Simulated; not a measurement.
# How well the gap of FeS2 (Marcasite) can be computed

The study climbs from cheap functionals to G0W0 on FeS2 (Marcasite) and then asks what each convergence step is worth.

Main program and level: unnamed code; density functionals, hybrids, G0W0, plane waves, PAW.

Report form: the programs' logs are mostly left out.

The database entry behind the starting cell differs from later determinations by our own check (an axis about 0.6 % short against later determinations), so it need not match the best structure at ambient conditions.

In doubt: one-shot GW on d or f shells is unsure (steps 8, 9, 10, 11), so the values of those runs are not to be relied on.

## 1. The structure

The structure is orthorhombic, space group Pnnm (No. 58). The conventional cell has a = 4.440 Å, b = 5.390 Å, c = 3.370 Å, α = 90.00°, β = 90.00°, γ = 90.00°. Nearest to Fe lie 6 S at 2.21 to 2.24 Å. Nearest to S lie 3 Fe at 2.21 to 2.24 Å and 1 S at 2.25 Å. Farther neighbours and most contacts between anions are not listed.

Structure file:

```cif
data_structure
_symmetry_space_group_name_H-M 'P 1'
_symmetry_Int_Tables_number 1
_cell_length_a 4.4400
_cell_length_b 5.3900
_cell_length_c 3.3700
_cell_angle_alpha 90.000
_cell_angle_beta 90.000
_cell_angle_gamma 90.000
_cell_volume 80.65
loop_
_atom_site_label
_atom_site_type_symbol
_atom_site_fract_x
_atom_site_fract_y
_atom_site_fract_z
_atom_site_occupancy
Fe1 Fe 0.00000 0.00000 0.00000 1
Fe2 Fe 0.50000 0.50000 0.50000 1
S3 S 0.20300 0.37500 0.00000 1
S4 S 0.29700 0.87500 0.50000 1
S5 S 0.79700 0.62500 0.00000 1
S6 S 0.70300 0.12500 0.50000 1
```

The cell and positions come from the Crystallography Open Database and are kept as given unless a step says otherwise. The default PAW set here is soft_2. Its files were made with PBE.

## 2. PBE bands

Levels along a band path, at the cheap level, show where the edges lie and whether the meshes to come will hold them.

This step: DFT, PBE, plane waves, PAW.

File input.yaml:

```yaml
crystal:
  lattice:
    - [4.44, 0.0, 0.0]
    - [0.0, 5.39, 0.0]
    - [0.0, 0.0, 3.37]
  atoms:
    - { symbol: Fe, position: [0.0, 0.0, 0.0] }
    - { symbol: Fe, position: [0.5, 0.5, 0.5] }
    - { symbol: S, position: [0.203, 0.375, 0.0] }
    - { symbol: S, position: [0.297, 0.875, 0.5] }
    - { symbol: S, position: [0.797, 0.625, 0.0] }
    - { symbol: S, position: [0.703, 0.125, 0.5] }
kpoints:
  mp_grid: { grid: [6, 4, 8] }
  band_path:
    path:
      - [[0.0, 0.0, 0.0], [0.5, 0.0, 0.0], [0.5, 0.5, 0.0], [0.0, 0.5, 0.0], [0.0, 0.0, 0.0], [0.0, 0.0, 0.5], [0.5, 0.0, 0.5], [0.5, 0.5, 0.5], [0.0, 0.5, 0.5], [0.0, 0.0, 0.5]]
      - [[0.5, 0.0, 0.0], [0.5, 0.0, 0.5]]
      - [[0.0, 0.5, 0.0], [0.0, 0.5, 0.5]]
      - [[0.5, 0.5, 0.0], [0.5, 0.5, 0.5]]
    npoints: 10
hamiltonian:
  xc: pbe
scf:
  occupations: { method: fermi_dirac, width: 0.02 }
  n_extra_bands: 6
output:
  eigenvalues: true
  write_density: true
  write_potential: true
  elf: true
  volumetric_format: npy
```

Launch:

```bash
dft run input.yaml --threads 3 --pin off --max-ram 92160MiB --backend cuda --events-out ev --progress --plain --runs-dir out --devices 1 --max-vram 13GiB  # rebuilt from the run's record
```

Wall time 9.8 s (1 × NVIDIA H100 80GB HBM3 (shared by 6 runs) with 3 threads of AMD EPYC 7R13 (Zen 3), shared host); peak memory 0.98 GiB.

This step gave:

- filled bands: 28
- gap: 0.8223 eV
- valence top at: k = (0.400, 0.000, 0.000)
- conduction bottom at: T
- least direct gap: 1.194 eV

The gap is indirect, with the least direct gap 0.37 eV higher.

The electronic bands at the labelled points (eV, zero at the top of the highest nominally filled band):

```
    point  band 25  band 26  band 27  band 28  band 29  band 30  band 31  band 32
        Γ    -1.05    -0.86    -0.82    -0.55     1.11     1.38     2.63     3.05
  halfway    -0.91    -0.82    -0.80    -0.38     1.56     1.65     1.96     2.21
        X    -0.76    -0.76    -0.15    -0.15     1.76     1.76     1.80     1.80
  halfway    -0.89    -0.89    -0.50    -0.50     1.70     1.70     1.86     1.86
        S    -1.22    -1.22    -0.98    -0.98     1.34     1.34     1.95     1.95
  halfway    -0.92    -0.92    -0.53    -0.53     1.41     1.41     2.36     2.36
        Y    -0.92    -0.92    -0.38    -0.38     1.08     1.08     2.40     2.40
  halfway    -1.04    -0.79    -0.66    -0.56     1.03     1.22     2.59     2.76
        Γ    -1.05    -0.86    -0.82    -0.55     1.11     1.38     2.63     3.05
  halfway    -1.06    -1.02    -0.23    -0.11     1.54     1.56     1.61     2.44
        Z    -0.98    -0.98    -0.46    -0.46     1.45     1.45     1.65     1.65
  halfway    -0.91    -0.91    -0.42    -0.42     1.29     1.29     1.74     1.74
        U    -0.85    -0.85    -0.40    -0.40     1.47     1.47     1.83     1.83
  halfway    -0.96    -0.96    -0.40    -0.40     1.53     1.53     1.74     1.74
        R    -0.69    -0.69    -0.41    -0.41     1.53     1.53     2.06     2.06
  halfway    -1.17    -1.17    -0.42    -0.42     1.18     1.18     2.23     2.23
        T    -1.52    -1.52    -0.43    -0.43     0.82     0.82     2.19     2.19
  halfway    -1.07    -1.07    -0.44    -0.44     1.07     1.07     2.03     2.03
        Z    -0.98    -0.98    -0.46    -0.46     1.45     1.45     1.65     1.65
jump to X    -0.76    -0.76    -0.15    -0.15     1.76     1.76     1.80     1.80
  halfway    -0.96    -0.96    -0.30    -0.30     1.03     1.03     2.14     2.14
        U    -0.85    -0.85    -0.40    -0.40     1.47     1.47     1.83     1.83
jump to Y    -0.92    -0.92    -0.38    -0.38     1.08     1.08     2.40     2.40
  halfway    -1.02    -1.02    -0.09    -0.09     1.32     1.32     1.91     1.91
        T    -1.52    -1.52    -0.43    -0.43     0.82     0.82     2.19     2.19
jump to S    -1.22    -1.22    -0.98    -0.98     1.34     1.34     1.95     1.95
```

Electrostatic potential energy in the ab plane at fractional z = 0.000, with atoms of Fe and S within 0.2 Å of it. With pseudopotentials it is smooth inside the atoms' cores, unlike the true potential.

Values in eV, 16 rows by 14 columns, each cell a mean:
```
-38 -33 -13   9  14  16  16  16  16  15  13   2 -23 -37
-25 -15   2  12  15  16  16  16  16  15  13   8  -6 -22
  2   6  12  15  16  16  16  16  15  13  10   8   6   2
 11  13  15  16  16  16  16  15  12   4  -7 -12  -6   4
  9  14  15  16  16  16  16  14   7 -13 -25 -24 -24 -11
  5  12  14  15  15  16  15  13   3 -21 -23 -15 -23 -20
  6  10   9   9  11  14  14  13   5 -17 -25 -21 -26 -17
  6  -1 -11 -12  -3   8  13  14  10  -1 -16 -21 -16  -2
  1 -18 -26 -25 -22  -3  11  14  14  10   5   2   5   8
 -5 -25 -19 -16 -25 -12   9  14  15  15  14  13  13  11
 -1 -22 -23 -22 -25  -8  10  14  16  16  16  15  15  12
  7  -7 -19 -21 -12   4  12  15  16  16  16  16  15  13
  8   6   3   3   7  12  15  16  16  16  16  15  13  10
-15  -8   5  11  14  15  16  16  16  16  15  11   2 -10
-36 -29  -8  10  14  16  16  16  16  15  14   5 -16 -32
-38 -36 -17   8  14  16  16  16  16  15  13  -1 -27 -38
```
Columns run along a (4.4 Å; values clipped at the 3rd and 97th percentile), rows up along b (5.4 Å). Atoms in or near the plane, at fractional coordinates: Fe at (0.00, 0.00), S at (0.20, 0.38), S at (0.80, 0.62).

ELF in the ab plane at fractional z = 0.000, with atoms of Fe and S within 0.2 Å of it. It is the smooth field of the valence electrons, not physical close to the nuclei.

Ten even steps from '_' (0.03) to '@' (0.88), each cell a mean:
```
%%**--......______....::==##
====::....________..--::::::
::::......______..==**##++::
++::..________..==##%%@@@@%%
##--__________::**##++++%%@@
##--....____..--####::__--%%
##++++++==::..::##%%==..==%%
%%%%####%%**::::++%%%%**%%%%
%%%%++==##%%==..::++##****##
%%**____==%%**::....::::::++
%%%%==::++##++..________..==
%%@@@@%%##**--__________..==
--**%%@@##==..________....::
::..::====..______......::--
**==::::::________....::==**
@@##==::..________....::++%%
```
Columns run along a (4.4 Å), rows up along b (5.4 Å). Atoms in or near the plane, at fractional coordinates: Fe at (0.00, 0.00), S at (0.20, 0.38), S at (0.80, 0.62).

## 3. LDA

Another semilocal functional, at almost no cost, to see the spread among them.

This step: DFT, LDA, plane waves, PAW.

File input.yaml:

```yaml
crystal:
  lattice:
    - [4.44, 0.0, 0.0]
    - [0.0, 5.39, 0.0]
    - [0.0, 0.0, 3.37]
  atoms:
    - { symbol: Fe, position: [0.0, 0.0, 0.0] }
    - { symbol: Fe, position: [0.5, 0.5, 0.5] }
    - { symbol: S, position: [0.203, 0.375, 0.0] }
    - { symbol: S, position: [0.297, 0.875, 0.5] }
    - { symbol: S, position: [0.797, 0.625, 0.0] }
    - { symbol: S, position: [0.703, 0.125, 0.5] }
kpoints:
  mp_grid: { grid: [6, 4, 8] }
  band_path:
    path:
      - [0.0, 0.0, 0.0]
      - [0.5, 0.0, 0.0]
      - [0.5, 0.5, 0.0]
      - [0.0, 0.5, 0.0]
      - [0.0, 0.0, 0.5]
      - [0.5, 0.0, 0.5]
      - [0.5, 0.5, 0.5]
      - [0.0, 0.5, 0.5]
      - [0.4, 0.0, 0.0]
      - [0.0, 0.5, 0.35]
    npoints: 1
hamiltonian:
  xc: lda
scf:
  occupations: { method: fixed }
  n_extra_bands: 6
output:
  eigenvalues: true
```

The job ended after 6.1 s (1 × NVIDIA H100 80GB HBM3 (shared by 6 runs) with 3 threads; peak memory 0.95 GiB; 5.3 s of CPU time).

This step gave:

| Property | Result |
| --- | --- |
| gap | 0.6890 eV |
| valence top at | k = (0.400, 0.000, 0.000) |
| conduction bottom at | T |
| least direct gap | 1.060 eV |

The gap stands −0.13 eV against PBE.

## 4. HSE06

The screened hybrid is the usual rung above semilocal functionals: a quarter of exact exchange, cut off beyond a few ångström.

This step: DFT, HSE06, plane waves, PAW.

Changes to input.yaml since step 3:

```diff
@@ -13,3 +13,3 @@
 kpoints:
-  mp_grid: { grid: [6, 4, 8] }
+  mp_grid: { grid: [4, 4, 4] }
   band_path:
@@ -28,3 +28,3 @@
 hamiltonian:
-  xc: lda
+  xc: hse06
 scf:
@@ -34 +34,5 @@
   eigenvalues: true
+  write_density: true
+  write_potential: true
+  elf: true
+  volumetric_format: npy
```

Wall time 40 s (1 × NVIDIA H100 80GB HBM3 (shared by 6 runs) with 3 threads); peak memory 1.4 GiB.

This step gave:

- gap: 2.119 eV
- valence top at: k = (0.400, 0.000, 0.000)
- conduction bottom at: k = (0.000, 0.250, 0.000)
- least direct gap: 2.785 eV

The gap stands +1.30 eV against PBE, and the conduction bottom moves to (0.000, 0.250, 0.000).

## 5. PBE0

PBE0 keeps its quarter of exact exchange at all distances, which suits crystals with ε∞ near 4 best.

This step: DFT, PBE0, plane waves, PAW.

Changes to input.yaml since step 4:

```diff
@@ -28,3 +28,3 @@
 hamiltonian:
-  xc: hse06
+  xc: pbe0
 scf:
```

Elapsed: 23 s, on 1 × NVIDIA H100 80GB HBM3 (shared by 6 runs) with 3 threads; peak memory 1.4 GiB.

Numbers from this step:

```
gap                  : 2.820 eV
valence top at       : k = (0.400, 0.000, 0.000)
conduction bottom at : k = (0.000, 0.250, 0.000)
least direct gap     : 3.510 eV
```

The gap stands +2.00 eV against PBE, and the conduction bottom moves to (0.000, 0.250, 0.000).

## 6. DDH-PBE0

Here the share of exact exchange is set once to one over ε∞ of the semilocal ground state, the screening that GW applies at long range.

This step: DFT, dielectric-dependent PBE0 (fraction 1/eps_inf of PBE), plane waves, PAW.

Changes to input.yaml since step 5:

```diff
@@ -12,2 +12,3 @@
     - { symbol: S, position: [0.703, 0.125, 0.5] }
+  host: atoms
 kpoints:
@@ -28,3 +29,6 @@
 hamiltonian:
-  xc: pbe0
+  xc:
+    exchange: pbe
+    correlation: pbe
+    exx: { coeff: inverse_dielectric }
 scf:
@@ -34,5 +38 @@
   eigenvalues: true
-  write_density: true
-  write_potential: true
-  elf: true
-  volumetric_format: npy
```

Elapsed: 49 s, on 1 × NVIDIA H100 80GB HBM3 (shared by 6 runs) with 3 threads; peak memory 1.9 GiB; 86 s of CPU time.

Numbers from this step:

* gap: 1.266 eV
* valence top at: k = (0.400, 0.000, 0.000)
* conduction bottom at: T
* least direct gap: 1.699 eV
* exact-exchange fraction: 0.04976

The gap stands +0.44 eV against PBE; the share of exchange is 0.050, one over an ε∞ of 20.1.

## 7. Dielectric tensor

The response to a uniform field gives ε∞, a yardstick for the screening that GW builds on its mesh.

This step: dielectric response by perturbation theory, PBE, plane waves, PAW.

File input.yaml:

```yaml
crystal:
  lattice:
    - [4.44, 0.0, 0.0]
    - [0.0, 5.39, 0.0]
    - [0.0, 0.0, 3.37]
  atoms:
    - { symbol: Fe, position: [0.0, 0.0, 0.0] }
    - { symbol: Fe, position: [0.5, 0.5, 0.5] }
    - { symbol: S, position: [0.203, 0.375, 0.0] }
    - { symbol: S, position: [0.297, 0.875, 0.5] }
    - { symbol: S, position: [0.797, 0.625, 0.0] }
    - { symbol: S, position: [0.703, 0.125, 0.5] }
kpoints:
  mp_grid: { grid: [6, 4, 6] }
hamiltonian:
  xc: pbe
scf:
  occupations: { method: fixed }
dielectric: {}
```

Wall time 49 s (1 × NVIDIA H100 80GB HBM3 (shared by 6 runs) with 3 threads); peak memory 1.9 GiB.

This step gave:

- stated error of ε∞: 0.068

One over ε∞ averages 0.05, well under the quarter of exact exchange in PBE0, which by this rule of thumb may open the gap too far.

High-frequency dielectric tensor:

```
21.75  0.00  0.00
 0.00 20.22  0.00
 0.00  0.00 18.32
```

## 8. G0W0, 4×4×6 mesh, 104 empty bands, screening to 69 eV

Now the one-shot GW correction: screening in the RPA, then the self-energy of the levels asked for.

This step: G0W0 on PBE, plane waves, PAW.

Changes to input.yaml since step 7:

```diff
@@ -13,3 +13,3 @@
 kpoints:
-  mp_grid: { grid: [6, 4, 6] }
+  mp_grid: { grid: [4, 4, 6] }
 hamiltonian:
@@ -18,2 +18,7 @@
   occupations: { method: fixed }
-dielectric: {}
+gw:
+  n_empty_bands: 104
+  ecut_chi: 69
+  qp_bands: [v2, c2]
+  qp_kpoints: band_edges
+  screening: { model: contour_deformation }
```

The job ended after 27 s (1 × NVIDIA H100 80GB HBM3 (shared by 6 runs) with 3 threads; peak memory 1.3 GiB; 50 s of CPU time).

This step gave:

```
bands summed                                 : 132
RPA ε∞ on this mesh (eigenvalues)            : 18.28, 20.28, 21.31
plane waves in the screening matrix          : 113
G0W0 gap on the mesh                         : 0.9810 eV
k of the valence top                         : 0.25, 0, 0.1667
k of the conduction bottom                   : 0, 0, 0
starting gap on the mesh                     : 0.9165 eV
least direct G0W0 gap on the computed points : 1.202 eV
```

The gap on the mesh goes from 0.92 eV to 0.98 eV, a correction of +0.06 eV, though a band edge has moved to another state. The start differs from the 0.82 eV found before because this mesh misses an edge.

## 9. G0W0, 4×4×6 mesh, 296 empty bands, screening to 138 eV

Another rung: the empty bands reach about as high as the screening cutoff, so the two stay in balance.

Changes to input.yaml since step 8:

```diff
@@ -19,4 +19,4 @@
 gw:
-  n_empty_bands: 104
-  ecut_chi: 69
+  n_empty_bands: 296
+  ecut_chi: 138
   qp_bands: [v2, c2]
```

Wall time 58 s (1 × NVIDIA H100 80GB HBM3 (shared by 6 runs) with 3 threads); peak memory 1.9 GiB.

Numbers from this step:

- bands summed: 324
- RPA ε∞ on this mesh (eigenvalues): 18.04, 19.97, 20.84
- plane waves in the screening matrix: 297
- G0W0 gap on the mesh: 0.7628 eV
- k of the valence top: 0, 0, 0.3333
- k of the conduction bottom: 0, 0, 0
- starting gap on the mesh: 0.9165 eV
- least direct G0W0 gap on the computed points: 1.103 eV

Against the run with 4×4×6 mesh, 104 empty bands, screening to 69 eV, the gap moves by −0.22 eV.

## 10. G0W0, 4×4×6 mesh, 638 empty bands, screening to 230 eV

Changes to input.yaml since step 9:

```diff
@@ -19,4 +19,4 @@
 gw:
-  n_empty_bands: 296
-  ecut_chi: 138
+  n_empty_bands: 638
+  ecut_chi: 230.0
   qp_bands: [v2, c2]
```

Elapsed: 3.3 min, on 1 × NVIDIA H100 80GB HBM3 (shared by 6 runs) with 3 threads; peak memory 4.2 GiB.

This step gave:

- bands summed: 666
- RPA ε∞ on this mesh (eigenvalues): 18.00, 19.92, 20.76
- plane waves in the screening matrix: 631
- q-points in the mesh: 96
- G0W0 gap on the mesh: 0.7082 eV
- k of the valence top: 0, 0, 0.3333
- k of the conduction bottom: 0, 0, 0
- starting gap on the mesh: 0.9165 eV
- Z at the valence top: 0.6442
- Z at the conduction bottom: 0.7524
- least direct G0W0 gap on the computed points: 1.056 eV

Against the run with 4×4×6 mesh, 296 empty bands, screening to 138 eV, the gap moves by −0.05 eV.

Limits: finite bands, cutoff and mesh; no spin polarisation; d states lean on the start; coarse k mesh. v1 is the top filled band, c1 the lowest empty one. Levels before and after the correction, in eV, zero at the valence-band top of each column:

```
           conduction bottom  valence top
Kohn-Sham               0.92         0.00
     G0W0               0.71         0.00
```

```
                    level  occupation  energy (eV)
Kohn-Sham            Γ v2           2       -0.729
Kohn-Sham            Γ v1           2       -0.460
Kohn-Sham            Γ c1           0        1.202
Kohn-Sham            Γ c2           0        1.476
Kohn-Sham  (0 0 0.333) v2           2       -0.196
Kohn-Sham  (0 0 0.333) v1           2       -0.060
Kohn-Sham  (0 0 0.333) c1           0        1.376
Kohn-Sham  (0 0 0.333) c2           0        1.683
     G0W0            Γ v2           2       -0.572
     G0W0            Γ v1           2       -0.348
     G0W0            Γ c1           0        0.708
     G0W0            Γ c2           0        1.748
     G0W0  (0 0 0.333) v2           2       -0.114
     G0W0  (0 0 0.333) v1           2        0.000
     G0W0  (0 0 0.333) c1           0        1.589
     G0W0  (0 0 0.333) c2           0        1.861
```

How the two edges are built up, in eV (the quasiparticle level is the starting level plus Σx plus Σc less Vxc):

```
      run               edge  start      Σx     Σc     Vxc     Z     QP
132 bands        valence top  12.66  -30.88   4.57  -26.99  0.68  13.34
132 bands  conduction bottom  13.86  -11.95  -3.31  -15.71  0.76  14.33
324 bands        valence top  12.60  -34.93   6.14  -29.38  0.65  13.19
324 bands  conduction bottom  13.86  -11.95  -3.68  -15.71  0.75  13.95
666 bands        valence top  12.60  -34.93   6.03  -29.38  0.64  13.08
666 bands  conduction bottom  13.86  -11.95  -3.84  -15.71  0.75  13.79
```

 Where G0W0 reorders the edges (132 bands, 324 bands and 666 bands), the two states listed lie further apart at the start than the starting gap.

## 11. G0W0@PBE, 4×2×4 mesh, 296 empty bands, screening to 138 eV

A second mesh at equal bands and cutoff isolates the sampling error. Bands and cutoff differ from the step before, so it is read against an earlier run that matches them.

Changes to input.yaml since step 10:

```diff
@@ -13,3 +13,3 @@
 kpoints:
-  mp_grid: { grid: [4, 4, 6] }
+  mp_grid: { grid: [4, 2, 4] }
 hamiltonian:
@@ -19,4 +19,4 @@
 gw:
-  n_empty_bands: 638
-  ecut_chi: 230.0
+  n_empty_bands: 296
+  ecut_chi: 138
   qp_bands: [v2, c2]
```

It took 25 s on 1 × NVIDIA H100 80GB HBM3 (shared by 6 runs) with 3 threads; peak memory 1.5 GiB.

This step gave:

| Property | Result |
| --- | --- |
| bands summed | 324 |
| RPA ε∞ on this mesh (eigenvalues) | 18.15, 20.25, 20.78 |
| plane waves in the screening matrix | 297 |
| G0W0 gap on the mesh | 0.7490 eV |
| k of the valence top | 0.25, 0, 0.25 |
| k of the conduction bottom | 0, 0, 0 |
| starting gap on the mesh | 0.8994 eV |
| least direct G0W0 gap on the computed points | 1.120 eV |

Against the run with 4×4×6 mesh, 296 empty bands, screening to 138 eV, the gap moves by −0.014 eV. A band edge is found at another k point on this mesh.

(Continued in part 2 of 2.)

[Paths, hosts, dates, memory and timing lines, banners, echoed tables and standing remarks are left out of the program output.]

[Logs are printed without paths, hosts, clocks, repeated set-up lines and the standing remarks that a program may print on its own settings, such as how far it seeks lower states.]

[Runs of the session that timed out or met a known fault of the program may be left out.]

[Cells called generated may have been cut or substituted from an entry of the Crystallography Open Database or the Materials Project.]

[Hosts, paths, dates, database ids (printed as entryN), source tags and the programs' standing remarks are cut or masked in the printed files.]
